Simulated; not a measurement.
# LuPd3 (Pm-3m): phonons up a ladder of methods

Aim: how much do the phonons of LuPd3 (Pm-3m) hang on the functional and the potentials, and what does each cost?

Program: an electronic-structure code. Level of theory: DFT PBEsol, scalar-relativistic, plane waves, PAW, in the first sound run; inputs show where later runs differ. Results are calculated unless marked as measured.

## 1. Starting point

The structure is cubic, space group Pm-3m (No. 221). The conventional cell has a = 4.029 Å, b = 4.029 Å, c = 4.029 Å, α = 90.00°, β = 90.00°, γ = 90.00°. Nearest to Lu lie 12 Pd at 2.85 Å. Pd has 4 Lu at 2.85 Å and 8 Pd at 2.85 Å nearest. Farther neighbours are not listed.

## 2. Relaxation

Harmonic phonons are second derivatives at a point where the forces vanish, and they are wanted at zero stress, so atoms and cell are relaxed first.

The input, input.yaml:

```yaml
crystal:
  lattice:
    - [4.029, 0.0, 0.0]
    - [0.0, 4.029, 0.0]
    - [0.0, 0.0, 4.029]
  atoms:
    - { symbol: Lu, position: [0.0, 0.0, 0.0] }
    - { symbol: Pd, position: [0.0, 0.5, 0.5] }
    - { symbol: Pd, position: [0.5, 0.0, 0.5] }
    - { symbol: Pd, position: [0.5, 0.5, 0.0] }
kpoints:
  mp_grid: { grid: [10, 10, 10] }
hamiltonian:
  xc: pbesol
scf:
  occupations: { method: gaussian, width: 0.1 }
output:
  forces: true
  stress: true
  eigenvalues: true
relax:
  adjacent_minimum: "off"
  f_tol: 0.005
  max_steps: 80
  cell: { stress_tol: 0.05 }
```

On the command line:

```sh
> dft run input.yaml --threads 4 --pin off --max-ram 16384MiB --backend cpu --events-out ev --progress --plain --runs-dir out
```

Numbers of over 12 decimals in the logs are rounded to 6 here.

Log:

```text
Engine: dft, aarch64-unknown-linux-gnu
Pseudopotentials: kind: paw
Pseudopotential: Lu, paw, valence charge 25, recommended cutoff 420 eV (normal), Lu.paw
Pseudopotential: Pd, paw, valence charge 18, recommended cutoff 420 eV (normal), Pd.paw
Functional definition: PBEsol
  exchange = pbesol_x
  correlation = pbesol_c
Crystal: 4 atoms, lattice volume = 65.402 Å³
Basis set: ecut = 420 eV, 1309 PW (Γ), exchange–correlation on 54×54×54 points (8 copies of the dense FFT grid, shifted against one another)
Bands: 48, of which v1, the nominal top of the filled ones, is band 40 counted from 1 (39 counted from 0)
Symmetry: 48 space group operations
Space group: Pm-3m (ITA 221), of the structure as read, at distance tolerance 4.0e-5 Å
k-points: 56 of 1000
Non-local potential: Lu, projectors of the file, l = 0: 3, l = 1: 2, l = 2: 2, l = 3: 3
Non-local potential: Pd, projectors of the file, l = 0: 2, l = 1: 2, l = 2: 2, l = 3: 1
PAW form: soft (Blöchl's): semilocal exchange-correlation on the pseudo side does not see the compensation charge
PAW frozen core: Lu, regenerated for the run's functional, and the local potential with it (the file was generated under x = pbe(κ = 0.804, μ = 0.219515), c = pbe(β = 0.066725))
PAW frozen core: Pd, regenerated for the run's functional, and the local potential with it (the file was generated under x = pbe(κ = 0.804, μ = 0.219515), c = pbe(β = 0.066725))
PAW one-centre angular grid: Lu, 590 points (default); XC on 64 Gauss nodes
PAW one-centre angular grid: Pd, 590 points (default); XC on 64 Gauss nodes
Initial density: superposition of atomic densities (neutral atoms: chi_scale 0, normalization atom), corrected by the library's trained network
Initial wavefunctions: pseudopotential atomic-orbital guess
Functional: x = pbesol(κ = 0.804, μ = 0.123457), c = pbesol(β = 0.046)
SCF iter   1: F=—  HF=-35335.017796 eV  |F-HF|=—  |Δ(HF+E_count)|=         —  Δρ=9.83e-3  dr2=7.83e-2  ethr=1.77e-3  ⟨swp⟩=6.6  Hψ=11331  notcnv=0
preconditioner: auto → Kerker (q_TF=auto, 2.816 Å⁻¹)  [metal: Δε(μ)=0.027 eV  Ē_g=10.590 eV  σ=0.100 eV  W_gap=0.15  n_scr=26 (ndim 8)  ℏωp=33.4 eV  f_vac=0.000  D(μ)=2.38/eV (n_scr^D=18)]
SCF iter   2: F=—  HF=-35335.001537 eV  |F-HF|=—  |Δ(HF+E_count)|=   1.63e-2  Δρ=4.11e-3  dr2=1.71e-2  ethr=9.92e-5  ⟨swp⟩=2.2  Hψ=5416  notcnv=0  defer=10
SCF iter   3: F=—  HF=-35335.000441 eV  |F-HF|=—  |Δ(HF+E_count)|=   1.10e-3  Δρ=1.58e-3  dr2=1.54e-3  ethr=2.17e-5  ⟨swp⟩=2.1  Hψ=3899  notcnv=0  defer=10
SCF iter   4: F=—  HF=-35334.999048 eV  |F-HF|=—  |Δ(HF+E_count)|=   1.39e-3  Δρ=9.59e-4  dr2=9.94e-4  ethr=1.95e-6  ⟨swp⟩=3.1  Hψ=5545  notcnv=0  defer=15
SCF iter   5: F=—  HF=-35334.998749 eV  |F-HF|=—  |Δ(HF+E_count)|=   2.99e-4  Δρ=4.67e-4  dr2=1.45e-4  ethr=1.26e-6  ⟨swp⟩=2.0  Hψ=4375  notcnv=0  defer=15
SCF iter   6: F=—  HF=-35334.998725 eV  |F-HF|=—  |Δ(HF+E_count)|=   2.41e-5  Δρ=1.25e-4  dr2=1.22e-5  ethr=1.83e-7  ⟨swp⟩=2.0  Hψ=4615  notcnv=0  defer=15
SCF iter   7: F=—  HF=-35334.998739 eV  |F-HF|=—  |Δ(HF+E_count)|=   1.45e-5  Δρ=4.12e-5  dr2=5.77e-7  ethr=1.54e-8  ⟨swp⟩=2.2  Hψ=4956  notcnv=0  defer=15
SCF iter   8: F=-35334.998739 eV  HF=-35334.998739 eV  |F-HF|=4.71e-8  |Δ(HF+E_count)|=   2.91e-7  Δρ=1.17e-5  dr2=5.87e-8  ethr=1.27e-10  ⟨swp⟩=11.8  Hψ=16297  notcnv=0
SCF 1 converged in 8 iterations: F = -35334.998739 eV  dr2 = 5.87e-8
  greatest PAW one-centre occupation: 0.999 electrons in one spin orbital (limit 2), on the Pd atom at site 1 (counted from 0), in its partial waves of l = 0
relax step   1: F+E_penalty+E_count = -35334.99873900 eV  Δ(F+E_penalty+E_count) = +0.000e0 eV  max|allowed force component| = 3.938e-29 eV/Å  Δτ_max = 0.0000 Å  P = -1.271 GPa  Ω = 65.402 Å³  (8 SCF iters, dr2 threshold 1.00e-7 eV, accepted)
Crystal: 4 atoms, lattice volume = 64.114 Å³
Basis set: ecut = 420 eV, 1237 PW (Γ), exchange–correlation on 54×54×54 points (8 copies of the dense FFT grid, shifted against one another)
Initial density: handed on by an earlier stage of this run
Initial wavefunctions: those handed on with the density
iter 1 solved again at ethr=6.09e-5 eV; its pass at ethr=3.10e-3 eV (dr2=4.81e-2 eV) is discarded
SCF iter   1: F=—  HF=-35335.005731 eV  |F-HF|=—  |Δ(HF+E_count)|=         —  Δρ=6.17e-3  dr2=4.50e-2  ethr=6.09e-5  ⟨swp⟩=2.0  Hψ=13525  notcnv=0
preconditioner: auto → Kerker (q_TF=auto, 2.825 Å⁻¹)  [metal: Δε(μ)=0.022 eV  Ē_g=10.732 eV  σ=0.100 eV  W_gap=0.12  n_scr=26 (ndim 8)  ℏωp=33.8 eV  f_vac=0.000  D(μ)=2.25/eV (n_scr^D=18)]
SCF iter   2: F=—  HF=-35335.000161 eV  |F-HF|=—  |Δ(HF+E_count)|=   5.57e-3  Δρ=3.41e-3  dr2=1.65e-2  ethr=5.70e-5  ⟨swp⟩=1.1  Hψ=2732  notcnv=0
SCF iter   3: F=—  HF=-35334.997556 eV  |F-HF|=—  |Δ(HF+E_count)|=   2.60e-3  Δρ=1.18e-3  dr2=1.19e-3  ethr=2.09e-5  ⟨swp⟩=2.0  Hψ=3876  notcnv=0
SCF iter   4: F=—  HF=-35334.997461 eV  |F-HF|=—  |Δ(HF+E_count)|=   9.55e-5  Δρ=8.55e-4  dr2=3.81e-4  ethr=1.51e-6  ⟨swp⟩=3.0  Hψ=5250  notcnv=0
SCF iter   5: F=—  HF=-35334.997129 eV  |F-HF|=—  |Δ(HF+E_count)|=   3.32e-4  Δρ=6.27e-4  dr2=2.40e-4  ethr=4.82e-7  ⟨swp⟩=3.3  Hψ=5991  notcnv=0
SCF iter   6: F=—  HF=-35334.997093 eV  |F-HF|=—  |Δ(HF+E_count)|=   3.62e-5  Δρ=4.49e-4  dr2=1.17e-4  ethr=3.04e-7  ⟨swp⟩=2.5  Hψ=5056  notcnv=0
SCF iter   7: F=—  HF=-35334.997071 eV  |F-HF|=—  |Δ(HF+E_count)|=   2.20e-5  Δρ=2.01e-4  dr2=2.39e-5  ethr=1.48e-7  ⟨swp⟩=2.1  Hψ=4010  notcnv=0
SCF iter   8: F=—  HF=-35334.997066 eV  |F-HF|=—  |Δ(HF+E_count)|=   4.82e-6  Δρ=3.97e-5  dr2=9.59e-7  ethr=3.03e-8  ⟨swp⟩=2.1  Hψ=4339  notcnv=0
SCF iter   9: F=-35334.997066 eV  HF=-35334.997066 eV  |F-HF|=2.69e-8  |Δ(HF+E_count)|=   3.68e-7  Δρ=6.54e-6  dr2=3.02e-8  ethr=5.06e-10  ⟨swp⟩=10.5  Hψ=15577  notcnv=0
SCF 2 converged in 9 iterations: F = -35334.997066 eV  dr2 = 3.02e-8
relax step   2: F+E_penalty+E_count = -35334.99706578 eV  Δ(F+E_penalty+E_count) = +1.673e-3 eV  max|allowed force component| = 9.171e-30 eV/Å  Δτ_max = 0.0000 Å  P = +1.870 GPa  Ω = 64.114 Å³  energy of the carried Pulay correction = +4.835e-4 eV  (9 SCF iters, dr2 threshold 4.00e-7 eV, rejected (line search))
Crystal: 4 atoms, lattice volume = 64.875 Å³
iter 1 solved again at ethr=1.90e-5 eV; its pass at ethr=3.10e-3 eV (dr2=1.50e-2 eV) is discarded
SCF iter   1: F=—  HF=-35335.004146 eV  |F-HF|=—  |Δ(HF+E_count)|=         —  Δρ=3.55e-3  dr2=1.53e-2  ethr=1.90e-5  ⟨swp⟩=2.0  Hψ=12938  notcnv=0
preconditioner: auto → Kerker (q_TF=auto, 2.819 Å⁻¹)  [metal: Δε(μ)=0.026 eV  Ē_g=10.664 eV  σ=0.100 eV  W_gap=0.15  n_scr=26 (ndim 8)  ℏωp=33.6 eV  f_vac=0.000  D(μ)=1.70/eV (n_scr^D=6)]
SCF iter   2: F=—  HF=-35335.002182 eV  |F-HF|=—  |Δ(HF+E_count)|=   1.96e-3  Δρ=1.96e-3  dr2=5.65e-3  ethr=1.90e-5  ⟨swp⟩=1.0  Hψ=2690  notcnv=0
SCF iter   3: F=—  HF=-35335.001252 eV  |F-HF|=—  |Δ(HF+E_count)|=   9.30e-4  Δρ=7.03e-4  dr2=4.03e-4  ethr=7.16e-6  ⟨swp⟩=2.0  Hψ=3860  notcnv=0
SCF iter   4: F=—  HF=-35335.001224 eV  |F-HF|=—  |Δ(HF+E_count)|=   2.85e-5  Δρ=4.98e-4  dr2=1.31e-4  ethr=5.11e-7  ⟨swp⟩=3.0  Hψ=5257  notcnv=0
SCF iter   5: F=—  HF=-35335.001108 eV  |F-HF|=—  |Δ(HF+E_count)|=   1.16e-4  Δρ=3.70e-4  dr2=8.98e-5  ethr=1.66e-7  ⟨swp⟩=3.0  Hψ=5254  notcnv=0
SCF iter   6: F=—  HF=-35335.001113 eV  |F-HF|=—  |Δ(HF+E_count)|=   5.23e-6  Δρ=3.34e-4  dr2=6.99e-5  ethr=1.14e-7  ⟨swp⟩=2.2  Hψ=4837  notcnv=0
SCF iter   7: F=—  HF=-35335.001103 eV  |F-HF|=—  |Δ(HF+E_count)|=   1.01e-5  Δρ=1.53e-4  dr2=1.48e-5  ethr=8.85e-8  ⟨swp⟩=2.2  Hψ=4065  notcnv=0
SCF iter   8: F=—  HF=-35335.001098 eV  |F-HF|=—  |Δ(HF+E_count)|=   4.68e-6  Δρ=3.68e-5  dr2=8.59e-7  ethr=1.88e-8  ⟨swp⟩=2.3  Hψ=4441  notcnv=0
SCF iter   9: F=—  HF=-35335.001095 eV  |F-HF|=—  |Δ(HF+E_count)|=   3.15e-6  Δρ=3.92e-6  dr2=1.13e-8  ethr=1.09e-9  ⟨swp⟩=2.1  Hψ=4862  notcnv=0
SCF iter  10: F=—  HF=-35335.001095 eV  |F-HF|=—  |Δ(HF+E_count)|=   1.86e-9  Δρ=5.28e-7  dr2=2.32e-10  ethr=1.44e-11  ⟨swp⟩=2.7  Hψ=5447  notcnv=0
SCF iter  11: F=-35335.001095 eV  HF=-35335.001095 eV  |F-HF|=7.28e-12  |Δ(HF+E_count)|=  7.28e-11  Δρ=1.80e-7  dr2=1.65e-11  ethr=1.00e-12  ⟨swp⟩=7.1  Hψ=14839  notcnv=0
SCF 3 converged in 11 iterations: F = -35335.001095 eV  dr2 = 1.65e-11
  greatest PAW one-centre occupation: 0.999 electrons in one spin orbital (limit 2), on the Pd atom at site 3 (counted from 0), in its partial waves of l = 0
relax step   3: F+E_penalty+E_count = -35335.00109483 eV  Δ(F+E_penalty+E_count) = -2.356e-3 eV  max|allowed force component| = 2.261e-29 eV/Å  Δτ_max = 0.0000 Å  P = -0.030 GPa  Ω = 64.875 Å³  energy of the carried Pulay correction = +1.968e-4 eV  (11 SCF iters, accepted)
Initial wavefunctions: pseudopotential atomic-orbital guess (no wavefunctions were taken with the density)
iter 1 solved again at ethr=2.63e-8 eV; its pass at ethr=3.10e-3 eV (dr2=2.08e-5 eV) is discarded
SCF iter   1: F=—  HF=-35335.000889 eV  |F-HF|=—  |Δ(HF+E_count)|=         —  Δρ=1.20e-5  dr2=1.49e-8  ethr=2.63e-8  ⟨swp⟩=5.0  Hψ=23177  notcnv=0
preconditioner: auto → Kerker (q_TF=auto, 2.819 Å⁻¹)  [metal: Δε(μ)=0.035 eV  Ē_g=10.670 eV  σ=0.100 eV  W_gap=0.19  n_scr=26 (ndim 8)  ℏωp=33.6 eV  f_vac=0.000  D(μ)=1.86/eV (n_scr^D=18)]
SCF iter   2: F=—  HF=-35335.000897 eV  |F-HF|=—  |Δ(HF+E_count)|=   7.89e-6  Δρ=8.12e-6  dr2=1.47e-8  ethr=1.89e-11  ⟨swp⟩=3.6  Hψ=7334  notcnv=0
SCF iter   3: F=—  HF=-35335.000897 eV  |F-HF|=—  |Δ(HF+E_count)|=   2.82e-9  Δρ=4.41e-6  dr2=2.52e-9  ethr=1.86e-11  ⟨swp⟩=3.0  Hψ=4717  notcnv=0
SCF iter   4: F=—  HF=-35335.000897 eV  |F-HF|=—  |Δ(HF+E_count)|=    0.00e0  Δρ=1.92e-6  dr2=4.81e-10  ethr=3.19e-12  ⟨swp⟩=2.0  Hψ=4278  notcnv=0
iter 5 did not close the SCF: its close was put off for the readings that it lacked (scf_convergence_deferred on its scf_iter line)
SCF iter   5: F=-35335.000897 eV  HF=-35335.000897 eV  |F-HF|=1.46e-11  |Δ(HF+E_count)|=  1.16e-10  Δρ=5.14e-7  dr2=3.27e-11  ethr=1.00e-12  ⟨swp⟩=2.1  Hψ=4364  notcnv=0
SCF iter   6: F=-35335.000897 eV  HF=-35335.000897 eV  |F-HF|=1.46e-11  |Δ(HF+E_count)|=  2.91e-11  Δρ=1.41e-7  dr2=2.57e-12  ethr=1.00e-12  ⟨swp⟩=6.0  Hψ=14376  notcnv=0
SCF 4 converged in 6 iterations: F = -35335.000897 eV  dr2 = 2.57e-12
relax step   4: F+E_penalty+E_count = -35335.00089690 eV  Δ(F+E_penalty+E_count) = +1.979e-4 eV  max|allowed force component| = 7.560e-30 eV/Å  Δτ_max = 0.0000 Å  P = -0.028 GPa  Ω = 64.875 Å³  stress off target by 2.79e-2 GPa  SCF on the basis re-selected at this cell (its energy is not comparable with the rows above)  (6 SCF iters)
basis re-selected at this cell: Δ(F+E_penalty+E_count) = +1.979e-4 eV, ΔP = +0.002 GPa vs the last step (what re-selecting the basis moved, of the pressure what is left beyond the Pulay correction that the steps carried, after the strain that the cell walked since its last selection, with what the two solves' SCF thresholds leave and, on support functions, any second-order correction that the steps lacked; it is no m [...]
SCF converged after 6 iterations
Free energy (F): -35335.000897 eV
Harris-Foulkes:  -35335.000897 eV  (|F-HF|=1.46e-11)
Internal energy: -35334.991577 eV  (E = F + TS)
E sigma→0 (E₀):  -35334.996237 eV
Entropy (-TS):   -0.009320 eV (-2.330 meV/atom)
Fermi energy:    19.539873 eV
--- Per-component energies (eV) ---
  E_band       = -258.608527
  E_kinetic    = 1969.211529
  E_local      = -11160.766052  (includes V_loc(G=0)·N_el)
  E_nonlocal   = 1239.339722
  E_hartree    = 4616.949393
  E_xc         = -723.382717
  E_vxc        = -896.127848  (∫ρ·V_xc dr)
  E_paw        = -18312.055854  (= ΣΔE_a)
  E_vpaw       = -644.165203  (= ΣTr[D̂ρ^β])
  E_aug_tail   = 0.000561  (compensation charges beyond the density's cutoff)
  E_ewald      = -12966.387898
  E_core_change = 2.099740  (= ΣΔE_core)
  E_smearing   = -0.009320  (= −TS)
  E_closure    = -0.000000  (closes the sum)
  Σ components = -35335.000897   (vs F -35335.000897, Δ=0.00e0)
--- Forces (eV/Å), atoms counted from 1 ---
  atom   1  Lu     0.00000000     0.00000000    -0.00000000
  atom   2  Pd     0.00000000     0.00000000    -0.00000000
  atom   3  Pd     0.00000000     0.00000000     0.00000000
  atom   4  Pd    -0.00000000    -0.00000000    -0.00000000
  max |Σ_I F_I| component: 1.18e-29 eV/Å
--- Stress (GPa, compression-positive) ---
       -0.027872       0.000000      -0.000000
        0.000000      -0.027872       0.000000
        0.000000      -0.000000      -0.027872
  P = ⅓ Tr σ = -0.0279 GPa (-0.279 kbar)
--- Band table (eV; the first three rows and the last of 56) ---
  k-point 0: bands = [... 36 lower, 19.6155, 19.6155, 19.6155, 23.1054, 23.1054, 23.1054, 23.6824, 23.6824, ... 4 higher]
  k-point 1: bands = [... 36 lower, 19.3909, 19.3909, 19.6158, 22.2159, 23.1157, 23.1157, 23.6085, 24.1633, ... 4 higher]
  k-point 2: bands = [... 36 lower, 18.8546, 18.9037, 19.6163, 20.8937, 22.9770, 22.9770, 23.4078, 24.4269, ... 4 higher]
  k-point 55: bands = [... 36 lower, 19.2796, 19.2796, 20.3576, 21.1160, 21.1160, 21.1160, 22.6115, 22.6115, ... 4 higher]
--- Relaxed structure (3 steps of the walk, 2 accepted, 1 SCFs on fresh bases) ---
  F+E_penalty+E_count = -35335.00089690 eV   max|allowed force component| = 7.560e-30 eV/Å   (the final SCF, on the basis selected at the relaxed cell)
  cell:  # Å, volume = 64.8746 Å³
    - [4.018139, 0, 0.0]
    - [0, 4.018139, 0.0]
    - [0.0, 0.0, 4.018139]
  atoms:
    - { symbol: Lu, position: [0, 0, 0] }
    - { symbol: Pd, position: [0, 0.5, 0.5] }
    - { symbol: Pd, position: [0.5, 0, 0.5] }
    - { symbol: Pd, position: [0.5, 0.5, 0] }
```

Wall time 14 s (4 threads of Arm Neoverse V1, shared host); peak memory 0.48 GiB.

Relaxation path:

```csv
step,energy less that of the first step (eV),largest force component (eV/Å),pressure (GPa),volume (Å³)
1,0.0000,0.0000,-1.27,65.40
2,0.0017,0.0000,1.87,64.11
3,-0.0024,0.0000,-0.03,64.87
4*,-0.0022,0.0000,-0.03,64.87
```

Relaxation steps marked * repeat the geometry before them on a plane-wave basis chosen anew for their cell, so energy and pressure can jump there. Relaxation step 2 was tried and not accepted.

The run keeps the 48 symmetry operations that it works with, so distortions that break them were not tested.

| conventional cell, symmetrised | before | after | change |
| --- | --- | --- | --- |
| a (Å) | 4.029 | 4.018 | -0.3 % |
| b (Å) | 4.029 | 4.018 | -0.3 % |
| c (Å) | 4.029 | 4.018 | -0.3 % |
| volume (Å³/atom) | 16.35 | 16.22 | -0.8 % |

Numbers from this step:

```yaml
pressure: -0.02787 GPa
volume_per_atom: 16.22 Å³
gap_on_the_k_mesh: 0 eV
```

In this step the volume went from 16.35 to 16.22 Å³/atom.

## 3. Relaxing to small forces for the phonons

Phonons need a cell at rest on their own settings, so the relaxation is repeated with tight tolerances on forces and stress on the k mesh and occupations of the first response run.

The input, input.yaml:

```yaml
crystal:
  lattice:
    - [4.0181394358, 0.0, 0.0]
    - [0.0, 4.0181394358, 0.0]
    - [0.0, 0.0, 4.0181394358]
  atoms:
    - { symbol: Lu, position: [0.0, 0.0, 0.0] }
    - { symbol: Pd, position: [0.0, 0.5, 0.5] }
    - { symbol: Pd, position: [0.5, 0.0, 0.5] }
    - { symbol: Pd, position: [0.5, 0.5, 0.0] }
kpoints:
  mp_grid: { grid: [12, 12, 12] }
hamiltonian:
  xc: pbesol
scf:
  occupations: { method: methfessel_paxton, width: 0.2 }
output:
  forces: true
  stress: true
  eigenvalues: true
relax:
  adjacent_minimum: "off"
  f_tol: 0.001
  max_steps: 60
  cell: { stress_tol: 0.01 }
```

Log:

```text
[...]
Crystal: 4 atoms, lattice volume = 64.875 Å³
Basis set: ecut = 420 eV, 1309 PW (Γ), exchange–correlation on 54×54×54 points (8 copies of the dense FFT grid, shifted against one another)
Bands: 48, of which v1, the nominal top of the filled ones, is band 40 counted from 1 (39 counted from 0)
Symmetry: 48 space group operations
[...]
k-points: 84 of 1728
[...]
--- Relaxed structure (3 steps of the walk, 2 accepted, 1 SCFs on fresh bases) ---
[...]
cell:  # Å, volume = 64.8630 Å³
    - [4.017900, 0, 0]
    - [0, 4.017900, 0.0]
    - [0, 0.0, 4.017900]
  atoms:
    - { symbol: Lu, position: [0, 0, 0] }
    - { symbol: Pd, position: [0, 0.500000, 0.500000] }
    - { symbol: Pd, position: [0.500000, 0, 0.500000] }
    - { symbol: Pd, position: [0.500000, 0.500000, 0] }
[key lines of the parts left out:]
SCF converged after 9 iterations
Free energy (F): -35334.985671 eV
Fermi energy:    19.498373 eV
P = ⅓ Tr σ = -0.0003 GPa (-0.003 kbar)
```

Wall time 19 s (4 threads); peak memory 0.53 GiB; 73 s of CPU time.

Little changed from the start: no atom moved by 0.005 Å and no cell edge by 0.1 %.

Numbers from this step:

| Item | Value |
| --- | --- |
| pressure | -2.75e-4 GPa |

The forces vanish by symmetry and the pressure is 0.000 GPa, within the tolerances set. The cell now holds 16.22 Å³/atom.

(Continued in part 2 of 2.)

[Logs are printed without paths, hosts, clocks, repeated set-up lines and the standing remarks that a program may print on its own settings, such as how far it seeks lower states.]

[Hosts, paths, dates, database ids (printed as entryN), source tags and the programs' standing remarks are cut or masked in the printed files.]
